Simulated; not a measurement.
# ScAl (Pm-3m): phonon inputs changed, part 2 of 2

Wanted: the effect of changed and faulty phonon settings on ScAl (Pm-3m).

DFT LDA, scalar-relativistic, plane waves, PAW.

So far, highest frequency on the path or at a solved wavevector (cm⁻¹): step 3 (response at finite wavevector) 357.

### 5. Test: a typed displacement of 0.03 Å

The change under test: a typed displacement of 0.03 Å. A short step drowns in force noise and a long one picks up anharmonic terms. Against the base run the input also has finite displacements, to which this key belongs, in place of linear response, in a 2×2×2 supercell.

The input, input.yaml:

```yaml
crystal:
  lattice:
    - [3.3070649254, 0.0, 0.0]
    - [0.0, 3.3070649254, 0.0]
    - [0.0, 0.0, 3.3070649254]
  atoms:
    - { symbol: Sc, position: [0.5, 0.5, 0.5] }
    - { symbol: Al, position: [0.0, 0.0, 0.0] }
kpoints:
  mp_grid: { grid: [12, 12, 12] }
hamiltonian:
  xc: lda
scf:
  occupations: { method: methfessel_paxton, width: 0.15 }
output:
  eigenvalues: true
phonons:
  method: fd
  supercell: [2, 2, 2]
  temperatures: { t_max: 1000, t_step: 50 }
  qpath:
    path:
      - [[0.0, 0.0, 0.0], [0.0, 0.5, 0.0], [0.5, 0.5, 0.0], [0.0, 0.0, 0.0], [0.5, 0.5, 0.5], [0.0, 0.5, 0.0]]
      - [[0.5, 0.5, 0.5], [0.5, 0.5, 0.0]]
    npoints: 10
  amplitude: 0.03
```

Run with:

```bash
$ dft run input.yaml --threads 4 --pin off --max-ram 7168MiB --backend cpu --events-out ev --progress --plain --runs-dir out
```

Numbers of over 12 decimals in the logs are rounded to 6 here.

What it wrote:

```text
Engine: dft, aarch64-unknown-linux-gnu
Pseudopotentials: kind: paw
Pseudopotential: Sc, paw, valence charge 11, recommended cutoff 420 eV (normal), Sc.paw
Pseudopotential: Al, paw, valence charge 3, recommended cutoff 420 eV (normal), Al.paw
Functional definition: SPW92
  exchange = slater_x
  correlation = pw_c
Crystal: 16 atoms, lattice volume = 289.346 Å³
Basis set: ecut = 420 eV, 5695 PW (Γ)
Bands: 88, of which v1, the nominal top of the filled ones, is band 56 counted from 1 (55 counted from 0)
Symmetry: 384 space group operations
k-points: 20 of 216
Non-local potential: Sc, projectors of the file, l = 0: 3, l = 1: 2, l = 2: 3, l = 3: 1
Non-local potential: Al, projectors of the file, l = 0: 2, l = 1: 2, l = 2: 1
PAW form: soft (Blöchl's): semilocal exchange-correlation on the pseudo side does not see the compensation charge
PAW frozen core: Sc, regenerated for the run's functional, and the local potential with it (the file was generated under x = pbe(κ = 0.804, μ = 0.219515), c = pbe(β = 0.066725))
PAW frozen core: Al, regenerated for the run's functional, and the local potential with it (the file was generated under x = pbe(κ = 0.804, μ = 0.219515), c = pbe(β = 0.066725))
PAW one-centre angular grid: Sc, 590 points (default); XC on 64 Gauss nodes
PAW one-centre angular grid: Al, 110 points (default); XC on 64 Gauss nodes
Initial density: handed on by an earlier stage of this run
Initial wavefunctions: those handed on with the density
Functional: x = slater, c = lda
SCF iter   1: F=—  HF=-20822.966708 eV  |F-HF|=—  |Δ(HF+E_count)|=         —  Δρ=3.98e-7  dr2=3.46e-10  ethr=8.93e-12  ⟨swp⟩=3.0  Hψ=4315  notcnv=0  defer=2
preconditioner: auto → Kerker (q_TF=auto, 2.329 Å⁻¹)  [metal: Δε(μ)=0.075 eV  Ē_g=5.106 eV  σ=0.150 eV  W_gap=0.37  n_scr=80 (ndim 8)  ℏωp=15.1 eV  f_vac=0.000  D(μ)=5.45/eV (n_scr^D=26)]
SCF iter   2: F=-20822.966708 eV  HF=-20822.966708 eV  |F-HF|=6.55e-11  |Δ(HF+E_count)|=  6.91e-11  S|Δr|=    0.00e0  Δρ=2.20e-7  dr2=9.97e-11  ethr=1.00e-12  ⟨swp⟩=3.4  Hψ=3278  notcnv=0
SCF 1 converged in 2 iterations: F = -20822.966708 eV  dr2 = 9.97e-11
[...]
Bands: 11, of which v1, the nominal top of the filled ones, is band 7 counted from 1 (6 counted from 0)
Symmetry: 48 space group operations
k-points: 84 of 1728
[...]
SCF 2 converged in 2 iterations: F = -2602.870839 eV  dr2 = 2.97e-12
[...]
phonons: the bands overlap, so this run is a metal and interpolates without the dipole-dipole term. If the crystal is really an insulator or semiconductor, its LO-TO splitting is missing
Symmetry: 6 space group operations
k-points: 32 of 216 (time reversal used)
[...]
SCF 3 converged in 7 iterations: F = -20822.963742 eV  dr2 = 3.03e-11
Symmetry: 4 space group operations
k-points: 52 of 216 (time reversal used)
[...]
```

Run time: 65 s. Hardware: 4 threads of Arm Neoverse N1, shared host; peak memory 1.5 GiB.

The run was cut off at the time limit after its SCF cycle had converged; no result of it is taken.

The program's message: “Warning: RAYON”

### 6. Test: cold smearing 0.2 eV

The change under test: cold smearing 0.2 eV. Smearing changes how the states near the Fermi level or the gap screen a displacement. Against the base run the input also has a 2×2×2 q mesh.

input.yaml, the sections that differ from step 5:

```yaml
scf:
  occupations: { method: cold, width: 0.2 }
phonons:
  method: dfpt
  qmesh: [2, 2, 2]
  temperatures: { t_max: 1000, t_step: 50 }
  qpath:
    path:
      - [[0.0, 0.0, 0.0], [0.0, 0.5, 0.0], [0.5, 0.5, 0.0], [0.0, 0.0, 0.0], [0.5, 0.5, 0.5], [0.0, 0.5, 0.0]]
      - [[0.5, 0.5, 0.5], [0.5, 0.5, 0.0]]
    npoints: 10
# crystal, kpoints, hamiltonian, output: as in step 5
```

What it wrote:

```text
[...]
Crystal: 2 atoms, lattice volume = 36.168 Å³
Basis set: ecut = 420 eV, 739 PW (Γ), exchange–correlation on 48×48×48 points (8 copies of the dense FFT grid, shifted against one another)
Bands: 11, of which v1, the nominal top of the filled ones, is band 7 counted from 1 (6 counted from 0)
Symmetry: 48 space group operations
k-points: 84 of 1728
[...]
SCF iter   1: F=—  HF=-2602.871607 eV  |F-HF|=—  |Δ(HF+E_count)|=         —  Δρ=4.00e-3  dr2=5.70e-3  ethr=1.77e-3  ⟨swp⟩=5.0  Hψ=4887  notcnv=0
[...]
SCF iter   8: F=-2602.870431 eV  HF=-2602.870431 eV  |F-HF|=9.09e-13  |Δ(HF+E_count)|=  1.82e-12  S|Δr|=    0.00e0  Δρ=1.66e-8  dr2=6.34e-14  ethr=1.00e-12  ⟨swp⟩=4.1  Hψ=2862  notcnv=0
the search or the solves at the SCF's close seem to have found levels that the self-consistency loop had missed (the run counts 1). By its estimate they hold under 1e-12 electrons; where the run keeps them, the occupations were computed again with them
SCF 1 converged in 8 iterations: F = -2602.870431 eV  dr2 = 6.34e-14
[...]
SCF iter   2: F=-2602.870431 eV  HF=-2602.870431 eV  |F-HF|=9.09e-13  |Δ(HF+E_count)|=   5.54e-9  S|Δr|=    0.00e0  Δρ=3.54e-8  dr2=1.86e-13  ethr=1.00e-12  ⟨swp⟩=3.5  Hψ=2940  notcnv=0
SCF 2 converged in 2 iterations: F = -2602.870431 eV  dr2 = 1.86e-13
[...]
SCF converged after 8 iterations
[...]
Free energy (F): -2602.870431 eV
[...]
Internal energy: -2602.870395 eV  (E = F + TS)
E sigma→0 (E₀):  -2602.870419 eV
Entropy (-TS):   -0.000036 eV (-0.018 meV/atom)
Fermi energy:    10.003406 eV
[...]
--- Band table (eV; the first three rows and the last of 84) ---
  k-point 0: bands = [... 3 lower, -17.6301, 1.3984, 9.2512, 9.2512, 12.8398, 12.8398, 12.8398, 13.9955]
  k-point 1: bands = [... 3 lower, -17.6287, 1.5028, 9.1629, 9.3042, 12.5070, 12.5070, 12.8560, 13.7027]
  k-point 2: bands = [... 3 lower, -17.6249, 1.8110, 8.8083, 9.4563, 11.9690, 11.9690, 12.9008, 13.2677]
  k-point 83: bands = [... 3 lower, -17.7924, 7.3476, 7.3476, 7.3476, 9.7452, 13.1652, 13.1652, 13.1652]
[...]
ASR residual: 8.780e-6 → 0.000e0 eV/Å²; symmetrization residual: 4.195e-7 eV/Å²
  ASR residual per site (eV/Å²): 8.78e-6 1.13e-6
  Γ frequencies (cm⁻¹): 0.00 0.00 0.00 296.23 296.23 296.23
--- Phonons (arbitrary-q DFPT): 4 irreducible q on the 2×2×2 mesh ---
[...]
interpolated dispersion: 62 rows × 6 modes
[...]
```

The job ended after 43 s (4 threads; peak memory 0.67 GiB).

Numbers from this step:

```
sum-rule residual before enforcement                    : 8.78e-6 eV/Å²
highest frequency on the path or at a solved wavevector : 356.2 cm⁻¹
mean frequency                                          : 223.5 cm⁻¹
logarithmic mean frequency                              : 203.8 cm⁻¹
highest optical mode at the zone centre (no LO-TO term) : 296.2 cm⁻¹
lowest optical zone-centre mode                         : 296.2 cm⁻¹
lowest mode on the q mesh (acoustic modes at Γ apart)   : 60.26 cm⁻¹
zero-point energy per atom                              : 41.55 meV
heat capacity at 300 K                                  : 22.45 J/(mol atoms K)
vibrational entropy at 300 K                            : 26.82 J/(mol atoms K)
```

Frequencies (cm⁻¹) solved at each irreducible wavevector; negative means imaginary. Frequencies by wavevector, by row:

```
q in reciprocal lattice units  star  mode 1  mode 2  mode 3  mode 4  mode 5  mode 6
                        0 0 0     1       0       0       0   296.2   296.2   296.2
                     0 0 -0.5     3   187.3   187.3   249.4   251.4   252.1   252.1
                  0 -0.5 -0.5     3    60.3    60.3   169.8   269.9   356.2   356.2
               -0.5 -0.5 -0.5     1   239.2   239.2   239.2   288.2   288.2   288.2
```

Patterns of degenerate modes are one choice out of their space. The modes at Γ (shares of kinetic energy by element, %):

```
mode  frequency (cm⁻¹)  symmetry  Sc %  Al %
   1               0.0  acoustic    62    38
   2               0.0  acoustic    62    38
   3               0.0  acoustic    62    38
   4             296.2       T1u    38    62
   5             296.2       T1u    38    62
   6             296.2       T1u    38    62
```

With cold smearing 0.2 eV the modes at Γ move by less than 0.1 cm⁻¹.

### 7. Test: listed wavevectors

The change under test: listed wavevectors. Wavevectors can be solved one by one, with no interpolation.

input.yaml, the sections that differ from step 6:

```yaml
scf:
  occupations: { method: methfessel_paxton, width: 0.15 }
phonons:
  method: dfpt
  qpoints: [[0.5, 0, 0], [0.5, 0.5, 0], [0.25, 0, 0]]
# crystal, kpoints, hamiltonian, output: as in step 6
```

What it wrote:

```text
[...]
Crystal: 2 atoms, lattice volume = 36.168 Å³
Basis set: ecut = 420 eV, 739 PW (Γ), exchange–correlation on 48×48×48 points (8 copies of the dense FFT grid, shifted against one another)
Bands: 11, of which v1, the nominal top of the filled ones, is band 7 counted from 1 (6 counted from 0)
Symmetry: 48 space group operations
k-points: 84 of 1728
[...]
SCF iter   1: F=—  HF=-2602.871956 eV  |F-HF|=—  |Δ(HF+E_count)|=         —  Δρ=3.98e-3  dr2=5.52e-3  ethr=1.77e-3  ⟨swp⟩=5.0  Hψ=4905  notcnv=0
[...]
SCF iter   8: F=-2602.870839 eV  HF=-2602.870839 eV  |F-HF|=0.00e0  |Δ(HF+E_count)|=  2.73e-12  S|Δr|=    0.00e0  Δρ=1.98e-8  dr2=1.33e-13  ethr=1.00e-12  ⟨swp⟩=4.5  Hψ=3094  notcnv=0
SCF 1 converged in 8 iterations: F = -2602.870839 eV  dr2 = 1.33e-13
[...]
SCF converged after 8 iterations
[...]
Free energy (F): -2602.870839 eV
[...]
Internal energy: -2602.871741 eV  (E = F + TS)
E sigma→0 (E₀):  -2602.871065 eV
Entropy (-TS):   0.000902 eV (0.451 meV/atom)
Fermi energy:    9.997653 eV
[...]
--- Band table (eV; the first three rows and the last of 84) ---
  k-point 0: bands = [... 3 lower, -17.6311, 1.3986, 9.2508, 9.2508, 12.8390, 12.8390, 12.8390, 13.9957]
  k-point 1: bands = [... 3 lower, -17.6297, 1.5030, 9.1625, 9.3038, 12.5064, 12.5064, 12.8552, 13.7028]
  k-point 2: bands = [... 3 lower, -17.6260, 1.8112, 8.8080, 9.4558, 11.9685, 11.9685, 12.9000, 13.2675]
  k-point 83: bands = [... 3 lower, -17.7935, 7.3475, 7.3475, 7.3475, 9.7457, 13.1651, 13.1651, 13.1651]
[...]
ASR residual: 1.313e-5 → 0.000e0 eV/Å²; symmetrization residual: 6.186e-7 eV/Å²
  ASR residual per site (eV/Å²): 1.31e-5 8.51e-7
  Γ frequencies (cm⁻¹): 0.00 0.00 0.00 296.27 296.27 296.27
[...]
--- Phonons (arbitrary-q DFPT): 3 explicit q-points ---
  q = [0.5, 0, 0] (4 solved perturbations in 1078 linear systems a pass and spin channel, the states on 343 of 1728 k-point pairs; hermiticity 3.47e-9, symmetrization 1.60e-9): 184.84 184.84 249.60 250.94 251.84 251.84
[...]
```

Run time: 59 s. Hardware: 4 threads; peak memory 0.87 GiB.

This step gave:

```yaml
sum_rule_residual_before_enforcement: 1.31e-5 eV/Å²
highest_optical_mode_at_the_zone_centre_no_lo_to_term: 296.3 cm⁻¹
lowest_optical_zone_centre_mode: 296.3 cm⁻¹
```

Frequencies (cm⁻¹) solved at each listed wavevector; negative means imaginary. Points related by symmetry give equal rows. Frequencies by wavevector, by row:

```
q in reciprocal lattice units  mode 1  mode 2  mode 3  mode 4  mode 5  mode 6
                      0.5 0 0   184.8   184.8   249.6   250.9   251.8   251.8
                    0.5 0.5 0    60.6    60.6   169.7     270   356.5   356.5
                     0.25 0 0   130.3   130.3   135.1   280.7   280.7   292.4
```

Patterns of degenerate modes are one choice out of their space. The modes at Γ (shares of kinetic energy by element, %):

```
mode  frequency (cm⁻¹)  symmetry  Sc %  Al %
   1               0.0  acoustic    62    38
   2               0.0  acoustic    62    38
   3               0.0  acoustic    62    38
   4             296.3       T1u    38    62
   5             296.3       T1u    38    62
   6             296.3       T1u    38    62
```

Solved one by one, the lowest modes are 184.8 cm⁻¹ at q = (0.5, 0, 0), 60.6 cm⁻¹ at q = (0.5, 0.5, 0) and 130.3 cm⁻¹ at q = (0.25, 0, 0).

### 8. What came out

```yaml
highest_optical_mode_at_the_zone_centre_no_lo_to_term_base: 296 cm⁻¹
lowest_optical_zone_centre_mode_base: 296 cm⁻¹
highest_optical_mode_at_the_zone_centre_no_lo_to_term_cold_smearing_0p2_ev: 296 cm⁻¹
lowest_optical_zone_centre_mode_cold_smearing_0p2_ev: 296 cm⁻¹
highest_optical_mode_at_the_zone_centre_no_lo_to_term_listed_wavevectors: 296 cm⁻¹
lowest_optical_zone_centre_mode_listed_wavevectors: 296 cm⁻¹
```

**Reading.** With a key typed from memory the run was refused at the start: a misspelt key. With a typed displacement of 0.03 Å the run was stopped at its time limit after 65 s, which says nothing on the setting. With cold smearing 0.2 eV the modes at Γ move by less than 0.1 cm⁻¹. Solved one by one, the lowest modes are 184.8 cm⁻¹ at q = (0.5, 0, 0), 60.6 cm⁻¹ at q = (0.5, 0.5, 0) and 130.3 cm⁻¹ at q = (0.25, 0, 0). With no gap, or one that is small against the smearing, the frequencies hang on the k mesh and the smearing, most of all near Kohn anomalies. These are harmonic frequencies at zero temperature: anharmonic shifts, linewidths and thermal expansion are left out.

[Logs are printed without paths, hosts, clocks, repeated set-up lines and the standing remarks that a program may print on its own settings, such as how far it seeks lower states.]

[Hosts, paths, dates, database ids (printed as entryN), source tags and the programs' standing remarks are cut or masked in the printed files.]
